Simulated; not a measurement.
# HgSe: convergence and level of theory in optics

Settings are changed, step by step, from a base run on HgSe.

Method: DFT, PBE, plane-wave PAW, default files, scalar-relativistic, independent-particle optical response without local fields.

Report form: the programs' logs are mostly left out.

## Step 1: Starting point

Symmetry: F-43m, No. 216, cubic system. The conventional cell has a = 6.078 Å, b = 6.078 Å, c = 6.078 Å, α = 90.00°, β = 90.00°, γ = 90.00°. Nearest to Hg lie 4 Se at 2.63 Å. Nearest to Se lie 4 Hg at 2.63 Å. Farther neighbours and most contacts between anions are not listed.

As a file:

```cif
data_structure
_symmetry_space_group_name_H-M 'P 1'
_symmetry_Int_Tables_number 1
_cell_length_a 4.2978
_cell_length_b 4.2978
_cell_length_c 4.2978
_cell_angle_alpha 60.000
_cell_angle_beta 60.000
_cell_angle_gamma 60.000
_cell_volume 56.13
loop_
_atom_site_label
_atom_site_type_symbol
_atom_site_fract_x
_atom_site_fract_y
_atom_site_fract_z
_atom_site_occupancy
Hg1 Hg 0.00000 0.00000 0.00000 1
Se2 Se 0.75000 0.75000 0.75000 1
```

## Step 2: Spectrum

The spectrum is a sum over vertical transitions between filled and empty bands at the fixed density, so many empty bands are needed.

input.yaml reads:

```yaml
crystal:
  lattice:
    - [0.0, 3.039, 3.039]
    - [3.039, 0.0, 3.039]
    - [3.039, 3.039, 0.0]
  atoms:
    - { symbol: Hg, position: [0.0, 0.0, 0.0] }
    - { symbol: Se, position: [0.75, 0.75, 0.75] }
kpoints:
  mp_grid: { grid: [8, 8, 8] }
scf:
  occupations: { method: fermi_dirac, width: 0.05 }
hamiltonian:
  xc: pbe
  pseudopotentials: { kind: paw }
output:
  optics:
    e_range: [0, 22]
    de: 0.05
    sigma: 0.15
    drude_damping: 0.1
    nscf_kmesh: { grid: [14, 14, 14] }
    bands: { spectra_wanted_up_to: 22 }
```

Command:

```
$ dft run input.yaml --threads 4 --pin off --max-ram 8192MiB --backend cpu --events-out ev --progress --plain --runs-dir out
```

Wall time 42 s (4 threads of Intel Xeon Platinum 8488C (Sapphire Rapids), shared host); peak memory 1.6 GiB; 2.7 min of CPU time.

This step gave:

| Item | Value |
| --- | --- |
| main peak of the optical conductivity above 1 eV, first axis | 6.694 eV |
| Drude plasma energy, first axis | 0.3641 eV |
| bands summed | 52 |
| spectra valid up to | 35.10 eV |
| program's estimate of the k-sum error in Im epsilon | 0.02 % |
| electrons in the f-sum | 19.92 |

The Im ε, any direction has structure finer than the step of the table below, so its rows give means over 1 eV, whole bins alone (the curve runs from 0.3 to 22 eV). Peaks (eV: height): 2.2: 10.8, 5.1: 10.9, 6.7: 9.60.

Table of Im ε, any direction by photon energy; means over each step:

```csv
photon energy (eV),"Im ε, any direction"
1,5.54
2,8.64
3,6.80
4,5.14
5,8.21
6,5.68
7,7.32
8,4.16
9,2.73
10,2.06
11,1.36
12,1.22
13,1.29
14,0.826
15,0.703
16,0.742
17,0.501
18,0.837
19,0.911
20,0.629
21,0.598
```

## Step 3: Sum at the mesh points, 13×13×13

How good is the plain sum over mesh points?

input.yaml: that of step 2 with these lines changed.

```diff
@@ -21,3 +21,4 @@
     drude_damping: 0.1
-    nscf_kmesh: { grid: [14, 14, 14] }
+    nscf_kmesh: { grid: [13, 13, 13] }
+    kdotp_interpolation: "off"
     bands: { spectra_wanted_up_to: 22 }
```

Elapsed: 8.6 s, on 4 threads; peak memory 0.62 GiB; 31 s of CPU time.

This step gave:

```
Drude plasma energy, first axis : 0.2089 eV
spectra valid up to             : 35.14 eV
```

The sum runs over mesh points 0.14 Å⁻¹ apart with no interpolation, so peaks are partly noise of the mesh, and the Drude plasma energy, a sum over the Fermi surface, isn't converged.

The Im ε has structure finer than the step of the table below, so its rows give means over 0.5 eV, whole bins alone (the curve runs from 0.3 to 22 eV). Peaks (eV: height): base run 2.20: 10.8, 5.10: 10.9, 6.70: 9.60; sum at the mesh points, 13×13×13 0.40: 12.7, 1.35: 8.30, 1.85: 11.3, 2.50: 10.8, 5.10: 11.1, 6.70: 9.72, 7.40: 6.87.

The runs together. The Im ε by photon energy; means over each step:

```csv
photon energy (eV),base run,"sum at the mesh points, 13×13×13"
1.0,5.39,5.36
1.5,6.12,5.99
2.0,9.16,9.22
2.5,9.00,9.50
3.0,6.66,6.65
3.5,5.48,5.05
4.0,5.05,5.69
4.5,5.41,5.28
5.0,9.36,9.06
5.5,7.45,7.68
6.0,5.26,5.21
6.5,7.34,7.27
7.0,7.12,6.93
7.5,5.73,6.04
8.0,4.11,3.87
8.5,3.04,3.17
9.0,2.75,2.72
9.5,2.51,2.52
10.0,2.04,2.09
10.5,1.49,1.42
11.0,1.42,1.43
11.5,1.21,1.26
12.0,1.19,1.16
12.5,1.37,1.37
13.0,1.29,1.30
13.5,1.00,0.986
14.0,0.821,0.821
14.5,0.746,0.772
15.0,0.676,0.654
15.5,0.771,0.793
16.0,0.750,0.726
16.5,0.602,0.615
17.0,0.460,0.451
17.5,0.585,0.622
18.0,0.855,0.807
18.5,0.998,1.01
19.0,0.929,0.938
19.5,0.769,0.776
20.0,0.608,0.602
20.5,0.566,0.573
21.0,0.602,0.586
21.5,0.586,0.616
```

The Drude plasma energy along the first axis goes from 0.364 to 0.209 eV, in 20 % of the base run's time.

## Step 4: Norm-conserving files

The geometry of step 2 again, with the potentials and the cutoff changed.

Another family of potentials for the same physics.

This step: DFT, PBE, plane waves, norm-conserving files, scalar-relativistic, independent-particle optical response without local fields.

input.yaml, the sections that differ from step 3:

```yaml
hamiltonian:
  xc: pbe
  pseudopotentials: { kind: nc }
output:
  optics:
    e_range: [0, 22]
    de: 0.05
    sigma: 0.15
    drude_damping: 0.1
    nscf_kmesh: { grid: [14, 14, 14] }
    bands: { spectra_wanted_up_to: 22 }
# crystal, kpoints, scf: as in step 3
```

The cutoff isn't typed and follows the default for these files.

Run time: 65 s. Hardware: 4 threads; peak memory 2.2 GiB; 4.3 min of CPU time.

Read-outs, printed or worked out from the files:

| Property | Result |
| --- | --- |
| Drude plasma energy, first axis | 0.3646 eV |
| bands summed | 53 |
| spectra valid up to | 35.16 eV |
| program's estimate of the k-sum error in Im epsilon | 0.03 % |
| electrons in the f-sum | 21.51 |

The Im ε has structure finer than the step of the table below, so its rows give means over 1 eV, whole bins alone (the curve runs from 0.3 to 22 eV). Peaks (eV: height): base run 2.2: 10.8, 5.1: 10.9, 6.7: 9.60; norm-conserving files 2.2: 10.8, 5.1: 10.8, 6.7: 9.52.

The runs together. Table of Im ε by photon energy; means over each step:

| photon energy (eV) | base run | norm-conserving files |
| --- | --- | --- |
| 1 | 5.54 | 5.55 |
| 2 | 8.64 | 8.65 |
| 3 | 6.80 | 6.77 |
| 4 | 5.14 | 5.12 |
| 5 | 8.21 | 8.15 |
| 6 | 5.68 | 5.63 |
| 7 | 7.32 | 7.26 |
| 8 | 4.16 | 4.13 |
| 9 | 2.73 | 2.72 |
| 10 | 2.06 | 2.03 |
| 11 | 1.36 | 1.34 |
| 12 | 1.22 | 1.21 |
| 13 | 1.29 | 1.28 |
| 14 | 0.826 | 0.813 |
| 15 | 0.703 | 0.694 |
| 16 | 0.742 | 0.733 |
| 17 | 0.501 | 0.492 |
| 18 | 0.837 | 0.828 |
| 19 | 0.911 | 0.904 |
| 20 | 0.629 | 0.623 |
| 21 | 0.598 | 0.594 |

The conductivity's main peak above 1 eV stays at 6.69 eV and the Drude plasma energy along the first axis hardly moves (0.3641 to 0.3646 eV), at 1.6 times the base run's time.

## Step 5: All-electron LAPW

The same functional with all electrons and no frozen core.

This step: DFT, PBE, all-electron LAPW, scalar-relativistic, independent-particle optical response without local fields.

input.yaml: that of step 4 with these lines changed.

```diff
@@ -14,3 +14,3 @@
   xc: pbe
-  pseudopotentials: { kind: nc }
+  pseudopotentials: { kind: all_electron, lapw: {} }
 output:
```

Elapsed: 25 s, on 4 threads; peak memory 0.73 GiB.

Read-outs, printed or worked out from the files:

| Property | Result |
| --- | --- |
| Drude plasma energy, first axis | 0.2389 eV |
| bands summed | 75 |
| spectra valid up to | 38.27 eV |
| electrons in the f-sum | 22.20 |

The sum runs over mesh points 0.13 Å⁻¹ apart with no interpolation, so peaks are partly noise of the mesh, and the Drude plasma energy, a sum over the Fermi surface, isn't converged.

The Im ε has structure finer than the step of the table below, so its rows give means over 0.5 eV, whole bins alone (the curve runs from 0.3 to 22 eV). Peaks (eV: height): base run 2.20: 10.8, 5.10: 10.9, 6.70: 9.60; all-electron LAPW 0.35: 11.7, 1.25: 7.15, 1.70: 9.72, 2.45: 10.8, 4.55: 7.02, 5.05: 11.1, 6.70: 9.62.

The runs together. Table of Im ε by photon energy; means over each step:

```
photon energy (eV)  base run  all-electron LAPW
               1.0      5.39               5.65
               1.5      6.12               6.24
               2.0      9.16               8.62
               2.5      9.00               9.39
               3.0      6.66               6.59
               3.5      5.48               5.40
               4.0      5.05               4.88
               4.5      5.41               5.78
               5.0      9.36               9.12
               5.5      7.45               7.47
               6.0      5.26               5.34
               6.5      7.34               7.30
               7.0      7.12               7.12
               7.5      5.73               5.83
               8.0      4.11               4.01
               8.5      3.04               2.99
               9.0      2.75               2.72
               9.5      2.51               2.60
              10.0      2.04               2.00
              10.5      1.49               1.56
              11.0      1.42               1.35
              11.5      1.21               1.21
              12.0      1.19               1.22
              12.5      1.37               1.36
              13.0      1.29               1.29
              13.5      1.00               1.00
              14.0     0.821              0.816
              14.5     0.746              0.709
              15.0     0.676              0.736
              15.5     0.771              0.737
              16.0     0.750              0.766
              16.5     0.602              0.595
              17.0     0.460              0.466
              17.5     0.585              0.581
              18.0     0.855              0.864
              18.5     0.998              0.987
              19.0     0.929              0.941
              19.5     0.769              0.748
              20.0     0.608              0.609
              20.5     0.566              0.578
              21.0     0.602              0.594
              21.5     0.586              0.577
```

The Drude plasma energy along the first axis goes from 0.364 to 0.239 eV, in 59 % of the base run's time. Part of this change is the error of a sum at mesh points without interpolation, not the method.

## Step 6: Cost and result

Times are for 4 threads of Intel Xeon Platinum 8488C (Sapphire Rapids), shared host. Results by setting:

```csv
no.,run,"Drude plasma energy, first axis (eV)",time,memory (GiB)
1,spectrum,0.3641,42 s,1.6
2,"sum at the mesh points, 13×13×13 (k not converged)",0.2089,8.6 s,0.62
3,norm-conserving files,0.3646,65 s,2.2
4,all-electron LAPW (k not converged),0.2389,25 s,0.73
```

## Step 7: Summary of results

| Quantity | Value |
| --- | --- |
| main peak of the optical conductivity above 1 eV, first axis | 6.69 eV |
| Drude plasma energy, first axis | 0.364 eV |

The Drude plasma energy along the first axis moves most in “sum at the mesh points, 13×13×13” (-43 %) and “all-electron LAPW” (-34 %, partly through the sum over k). It changes by under 1 % in “norm-conserving files”. Along x the bare Drude plasma energy is 0.4 eV; Re ε first rises through zero at 12.12 eV, higher, since interband strength adds to the carriers'. Across the runs of step 6 the Drude plasma energy, first axis runs from 0.209 eV (sum at the mesh points, 13×13×13 (k not converged)) to 0.365 eV (norm-conserving files), while the wall time spans a factor of 7.6. In the base run ε includes the program's bounded estimate of what the bands above those summed add. The carriers' damping of 0.1 eV is typed, not computed; at 0.8 eV the carriers give 0 % of Im ε along the first axis; the rest comes from the sum over bands, which at low energy also holds close bands and the noise of the mesh. Spin-orbit coupling is left out although heavy atoms are present. Bands touch or overlap by little at this level, so the carriers are few and their weight hangs on smearing, mesh and functional. The Fermi-Dirac width of 0.05 eV acts as an electron temperature of 580 K in the carriers' term.

[Logs are printed without paths, hosts, clocks, repeated set-up lines and the standing remarks that a program may print on its own settings, such as how far it seeks lower states.]

[Hosts, paths, dates, database ids (printed as entryN), source tags and the programs' standing remarks are cut or masked in the printed files.]
